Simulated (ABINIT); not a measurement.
ZnSe (Stilleite), treated twice.

```xyz
2
Lattice="0.0000 2.8338 2.8338 2.8338 0.0000 2.8338 2.8338 2.8338 0.0000" Properties=species:S:1:pos:R:3 pbc="T T T"
Zn    0.0000    0.0000    0.0000
Se    1.4169    1.4169    1.4169
```

The cell and positions come from the Crystallography Open Database and are kept as given unless a step says otherwise.

The first (ABINIT, G0W0 on LDA, norm-conserving files, 4×4×4 mesh, 159 bands, screening to 179.6 eV, Godby-Needs plasmon pole) moved the gap on the mesh from 1.03 eV to 1.99 eV.

Q: What gap does the second give (ABINIT, evGW on LDA, norm-conserving files, 4×4×4 mesh, 159 bands, screening to 179.6 eV, Godby-Needs plasmon pole, carried to self-consistency)?

2.37 eV, that is +0.38 eV from the first. Updating W too weakens the screening and widens the gap further.

The 4×4×4 mesh is coarse for this cell, which bears on the long-range parts of exchange and screening.

In the updated screening the q = 0 part is built from Kohn-Sham bands under a rigid shift, the other q from the quasiparticle levels.

Measured cost of this study's runs, whether or not they are used above (ABINIT, LDA, ZnSe, 2 atoms, cutoff 48 Ha), all on 4 MPI ranks of Arm Neoverse V1, shared host:

| run | k-mesh | bands | screening cutoff | frequencies | runs | wall time |
| --- | --- | --- | --- | --- | --- | --- |
| SCF | 6×6×6 | – | – | – | 1 | 26 s |
| states at fixed density | 4×4×4 | 167 | – | – | 1 | 2.8 min |
| screening | 4×4×4 | 159 | 6.6 Ha | plasmon pole | 1 | 89 s |
| G0W0 self-energy | 4×4×4 | 159 | 6.6 Ha | plasmon pole | 1 | 28 s |
| screening, one cycle | 4×4×4 | 159 | 6.6 Ha | plasmon pole | 6 | 16 to 76 s each |
| evGW self-energy, one cycle | 4×4×4 | 159 | 6.6 Ha | plasmon pole | 3 | 6.7 to 6.8 min each |

Each time is that of one step. Some steps read the files of earlier runs, which need not all be listed here.

[Paths, hosts, dates, memory and timing lines, banners, echoed tables and standing remarks are left out of the program output.]

[Logs are printed without paths, hosts, clocks, repeated set-up lines and the standing remarks that a program may print on its own settings, such as how far it seeks lower states.]

[Runs of the session that timed out or met a known fault of the program may be left out.]

[Hosts, paths, dates, database ids (printed as entryN), source tags and the programs' standing remarks are cut or masked in the printed files.]

[G0W0 gaps are taken among the corrected bands and points alone; a level outside them can change the order at an edge.]

[Where the unnamed code stands beside ABINIT at settings called matched, ABINIT's density can come from a denser mesh and the files from another edition; pairs whose starting gaps differed by over 0.03 eV were left out, so agreement reads better than it is.]
